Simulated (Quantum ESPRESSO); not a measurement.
**BaF2 (Frankdicksonite): a mode Grüneisen parameter, worked out**

Wanted: a fit of frequency against volume for BaF2 (Frankdicksonite), tested on a run that is left out of it.

Calculated with Quantum ESPRESSO 7.5; DFT LDA, scalar-relativistic, plane waves, GBRV ultrasoft pseudopotentials.

## Step 1: The relaxed structure

It takes space group Fm-3m (No. 225, cubic). Conventional cell: a = 6.076 Å, b = 6.076 Å, c = 6.076 Å, α = 90.00°, β = 90.00°, γ = 90.00°. Ba has 8 F at 2.63 Å nearest. Nearest to F lie 4 Ba at 2.63 Å. Farther neighbours and most contacts between anions are not listed.

Structure file:

```xyz
3
Lattice="-3.0379 0.0000 3.0379 0.0000 3.0379 3.0379 -3.0379 3.0379 0.0000" Properties=species:S:1:pos:R:3 pbc="T T T"
Ba    0.0000    0.0000    0.0000
F    -4.5569    4.5569    4.5569
F    -1.5190    1.5190    1.5190
```

This is the cell after its relaxation at this level of theory, not the database cell from which that began.

## Step 2: Runs at several volumes

The relaxed cell is scaled uniformly; in this structure symmetry fixes all atoms, so nothing has to be relaxed anew. Each volume gets a ground state and a response at Γ. The mode followed is the highest one without the macroscopic field, of symmetry T2g; longitudinal polar modes lie higher. Cutoff 55 Ry, k mesh 8×8×8.

From the response at V/V₀ = 0.94:

The log of the run:

```text
[banners, grids, parts of the stress and lines that vanish by symmetry left out]
Program PHONON v.7.5
     Reading xml data from directory:

[...]
Exchange-correlation= PZ
                           (   1   1   0   0   0   0   0)
[...]
kinetic-energy cut-off    =      55.0000  Ry
     charge density cut-off    =     440.0000  Ry
     convergence threshold     =      1.0E-18
[...]
Exchange-correlation= PZ
                           (   1   1   0   0   0   0   0)
[...]
q = (   0.0000000   0.0000000   0.0000000 )
     49 Sym.Ops. (with q -> -q+G )
     G cutoff = 1409.9284  (  55369 G-vectors)     FFT grid: ( 54, 54, 54)
     G cutoff =  704.9642  (  19603 G-vectors)  smooth grid: ( 40, 40, 40)
     number of k points=    29
[...]
Mode symmetry, O_h (m-3m)  point group:
[...]
Dielectric constant
[...]
End of electric fields calculation
          Dielectric constant in cartesian axis
          (       2.524225120      -0.000000000       0.000000000 )
          (      -0.000000000       2.524225120      -0.000000000 )
          (       0.000000000      -0.000000000       2.524225120 )
          Effective charges (d Force / dE) in cartesian axis without acoustic sum rule applied (asr)
           atom    1  Ba    Mean Z*:        2.67824
      Ex  (        2.67824       -0.00000       -0.00000 )
      Ey  (       -0.00000        2.67824        0.00000 )
      Ez  (       -0.00000        0.00000        2.67824 )
           atom    2  F     Mean Z*:       -1.33747
      Ex  (       -1.33747       -0.00000       -0.00000 )
      Ey  (       -0.00000       -1.33747        0.00000 )
      Ez  (       -0.00000        0.00000       -1.33747 )
           atom    3  F     Mean Z*:       -1.33747
      Ex  (       -1.33747       -0.00000       -0.00000 )
      Ey  (       -0.00000       -1.33747        0.00000 )
      Ez  (       -0.00000        0.00000       -1.33747 )
          Effective charges Sum: Mean:        0.00329
[...]
Effective charges (d Force / dE) in cartesian axis with asr applied:
           atom    1  Ba    Mean Z*:        2.67714
[...]
atom    2  F     Mean Z*:       -1.33857
[...]
atom    3  F     Mean Z*:       -1.33857
[...]
Representation #   1 modes #   1   2   3
[...]
End of self-consistent calculation
     Convergence has been achieved
     Representation #   2 modes #   4   5   6
[...]
End of self-consistent calculation
     Convergence has been achieved
     Representation #   3 modes #   7   8   9
[...]
End of self-consistent calculation
     Convergence has been achieved
[...]
Dielectric constant in cartesian axis
          (       2.524225120      -0.000000000       0.000000000 )
          (      -0.000000000       2.524225120      -0.000000000 )
          (       0.000000000      -0.000000000       2.524225120 )
          Effective charges (d Force / dE) in cartesian axis without acoustic sum rule applied (asr)
           atom    1  Ba    Mean Z*:        2.67824
      Ex  (        2.67824       -0.00000       -0.00000 )
      Ey  (       -0.00000        2.67824        0.00000 )
      Ez  (       -0.00000        0.00000        2.67824 )
           atom    2  F     Mean Z*:       -1.33747
      Ex  (       -1.33747       -0.00000       -0.00000 )
      Ey  (       -0.00000       -1.33747        0.00000 )
      Ez  (       -0.00000        0.00000       -1.33747 )
           atom    3  F     Mean Z*:       -1.33747
      Ex  (       -1.33747       -0.00000       -0.00000 )
      Ey  (       -0.00000       -1.33747        0.00000 )
      Ez  (       -0.00000        0.00000       -1.33747 )
          Effective charges Sum: Mean:        0.00329
[...]
Effective charges (d Force / dE) in cartesian axis with asr applied:
           atom    1  Ba    Mean Z*:        2.67714
[...]
atom    2  F     Mean Z*:       -1.33857
[...]
atom    3  F     Mean Z*:       -1.33857
[...]
q = (    0.000000000   0.000000000   0.000000000 )
[...]
freq (    1) =      -0.250323 [THz] =      -8.349888 [cm-1]
     freq (    2) =      -0.250323 [THz] =      -8.349888 [cm-1]
     freq (    3) =      -0.250323 [THz] =      -8.349888 [cm-1]
     freq (    4) =       7.106237 [THz] =     237.038535 [cm-1]
     freq (    5) =       7.106237 [THz] =     237.038535 [cm-1]
     freq (    6) =       7.106237 [THz] =     237.038535 [cm-1]
     freq (    7) =       8.562627 [THz] =     285.618501 [cm-1]
     freq (    8) =       8.562627 [THz] =     285.618501 [cm-1]
     freq (    9) =       8.562627 [THz] =     285.618501 [cm-1]
[...]
Mode symmetry, O_h (m-3m)  point group:
     freq (   1-   3) =         -8.3  [cm-1]   --> T_1u G_15  G_4- I
     freq (   4-   6) =        237.0  [cm-1]   --> T_1u G_15  G_4- I
     freq (   7-   9) =        285.6  [cm-1]   --> T_2g G_25' G_5+ R

   JOB DONE.
```

One volume, V/V₀ = 0.97, is held back as a test.

```
V/V₀  volume (Å³/atom)  pressure (GPa)   ω (cm⁻¹)
0.94            17.570            5.15     285.62
0.97            18.131            2.34  held back
   1            18.692           -0.02     256.82
1.03            19.253           -1.99     243.61
1.06            19.813           -3.65     231.15
```

## Step 3: The fit

The mode Grüneisen parameter is γ = −d ln ω / d ln V.

```
ln(V/V₀)    ln ω
 -0.0619  5.6547
  0.0000  5.5484
  0.0296  5.4956
  0.0583  5.4431
```

A straight line through these points has the slope -1.758, so γ = 1.76; at V/V₀ = 0.97 it predicts ω = exp(5.5468 + 0.0535) = 270.52 cm⁻¹.

A parabola of pressure against ln V through V/V₀ = 0.97, 1 and 1.03 gives the bulk modulus B = −dP/d ln V = 72 GPa at V₀. With ω₀ from the fitted line the pressure coefficient follows as dω/dP = γ ω₀ / B = 1.76 × 256.4 / 72 = 6.26 cm⁻¹/GPa.

## Step 4: The run that was held back

The log of the run:

```text
[banners, grids, parts of the stress and lines that vanish by symmetry left out]
[banner, memory and clock lines left out]
Program PHONON v.7.5

[...]
Exchange-correlation= PZ
                           (   1   1   0   0   0   0   0)
[...]
kinetic-energy cut-off    =      55.0000  Ry
     charge density cut-off    =     440.0000  Ry
     convergence threshold     =      1.0E-18
[...]
Exchange-correlation= PZ
                           (   1   1   0   0   0   0   0)
[...]
q = (   0.0000000   0.0000000   0.0000000 )
     49 Sym.Ops. (with q -> -q+G )
     G cutoff = 1439.7695  (  57001 G-vectors)     FFT grid: ( 54, 54, 54)
     G cutoff =  719.8848  (  20107 G-vectors)  smooth grid: ( 40, 40, 40)
     number of k points=    29
[...]
Mode symmetry, O_h (m-3m)  point group:
[...]
Dielectric constant
[...]
End of electric fields calculation
          Dielectric constant in cartesian axis
          (       2.489715287       0.000000000      -0.000000000 )
          (       0.000000000       2.489715287      -0.000000000 )
          (      -0.000000000      -0.000000000       2.489715287 )
          Effective charges (d Force / dE) in cartesian axis without acoustic sum rule applied (asr)
           atom    1  Ba    Mean Z*:        2.65345
      Ex  (        2.65345        0.00000        0.00000 )
      Ey  (       -0.00000        2.65345       -0.00000 )
      Ez  (        0.00000       -0.00000        2.65345 )
           atom    2  F     Mean Z*:       -1.32509
      Ex  (       -1.32509        0.00000        0.00000 )
[...]
(      -0.000000000      -0.000000000       2.489715287 )
          Effective charges (d Force / dE) in cartesian axis without acoustic sum rule applied (asr)
           atom    1  Ba    Mean Z*:        2.65345
      Ex  (        2.65345        0.00000        0.00000 )
      Ey  (       -0.00000        2.65345       -0.00000 )
      Ez  (        0.00000       -0.00000        2.65345 )
           atom    2  F     Mean Z*:       -1.32509
      Ex  (       -1.32509        0.00000        0.00000 )
      Ey  (        0.00000       -1.32509       -0.00000 )
      Ez  (        0.00000       -0.00000       -1.32509 )
           atom    3  F     Mean Z*:       -1.32509
      Ex  (       -1.32509       -0.00000        0.00000 )
      Ey  (       -0.00000       -1.32509       -0.00000 )
      Ez  (        0.00000       -0.00000       -1.32509 )
          Effective charges Sum: Mean:        0.00327
[...]
Effective charges (d Force / dE) in cartesian axis with asr applied:
           atom    1  Ba    Mean Z*:        2.65236
[...]
atom    2  F     Mean Z*:       -1.32618
[...]
atom    3  F     Mean Z*:       -1.32618
[...]
q = (    0.000000000   0.000000000   0.000000000 )
[...]
freq (    1) =      -0.281995 [THz] =      -9.406326 [cm-1]
     freq (    2) =      -0.281995 [THz] =      -9.406326 [cm-1]
     freq (    3) =      -0.281995 [THz] =      -9.406326 [cm-1]
     freq (    4) =       6.581241 [THz] =     219.526564 [cm-1]
     freq (    5) =       6.581241 [THz] =     219.526564 [cm-1]
     freq (    6) =       6.581241 [THz] =     219.526564 [cm-1]
     freq (    7) =       8.110298 [THz] =     270.530427 [cm-1]
     freq (    8) =       8.110298 [THz] =     270.530427 [cm-1]
     freq (    9) =       8.110298 [THz] =     270.530427 [cm-1]
[...]
Mode symmetry, O_h (m-3m)  point group:
     freq (   1-   3) =         -9.4  [cm-1]   --> T_1u G_15  G_4- I
     freq (   4-   6) =        219.5  [cm-1]   --> T_1u G_15  G_4- I
     freq (   7-   9) =        270.5  [cm-1]   --> T_2g G_25' G_5+ R
```

It gives 270.53 cm⁻¹ against the predicted 270.52 cm⁻¹, a miss of 0.006 cm⁻¹.

## Step 5: Summary of results

- mode Grüneisen parameter: 1.758
- bulk modulus: 72.0 GPa
- pressure coefficient: 6.26 cm⁻¹/GPa

The highest optical mode of BaF2 (Frankdicksonite) without the LO-TO term stiffens by 6.26 cm⁻¹ a GPa near the relaxed volume, with γ = 1.76. The power law meets all 5 runs within 0.16 %; between neighbouring volumes γ runs from 1.73 to 1.83. Such a coefficient turns a measured shift of this mode into a hydrostatic stress; uniaxial or biaxial stress splits the mode and needs deformation potentials. These are harmonic values at zero temperature for the structure held cubic, which a run at Γ can't show to be stable; the bulk modulus rests on three points.

Measured cost of this study's runs, whether or not they are used above (LDA, BaF2, 3 atoms, k-mesh 8×8×8, cutoff 55 Ry), all on 4 MPI ranks of Intel Xeon Platinum 8375C at 2.90GHz (Ice Lake), shared host:

| program | run | runs | wall time |
| --- | --- | --- | --- |
| Quantum ESPRESSO's pw.x | SCF | 5 | 9.6 to 14 s each |
| Quantum ESPRESSO's ph.x | phonons by linear response | 5 | 2.3 to 3 min each |

Each time is that of one step. Some steps read the files of earlier runs, which need not all be listed here.

[Host names and launcher messages were left out of these logs when they were recorded.]

[Logs are printed without paths, hosts, clocks, repeated set-up lines and the standing remarks that a program may print on its own settings, such as how far it seeks lower states.]

[Hosts, paths, dates, database ids (printed as entryN), source tags and the programs' standing remarks are cut or masked in the printed files.]
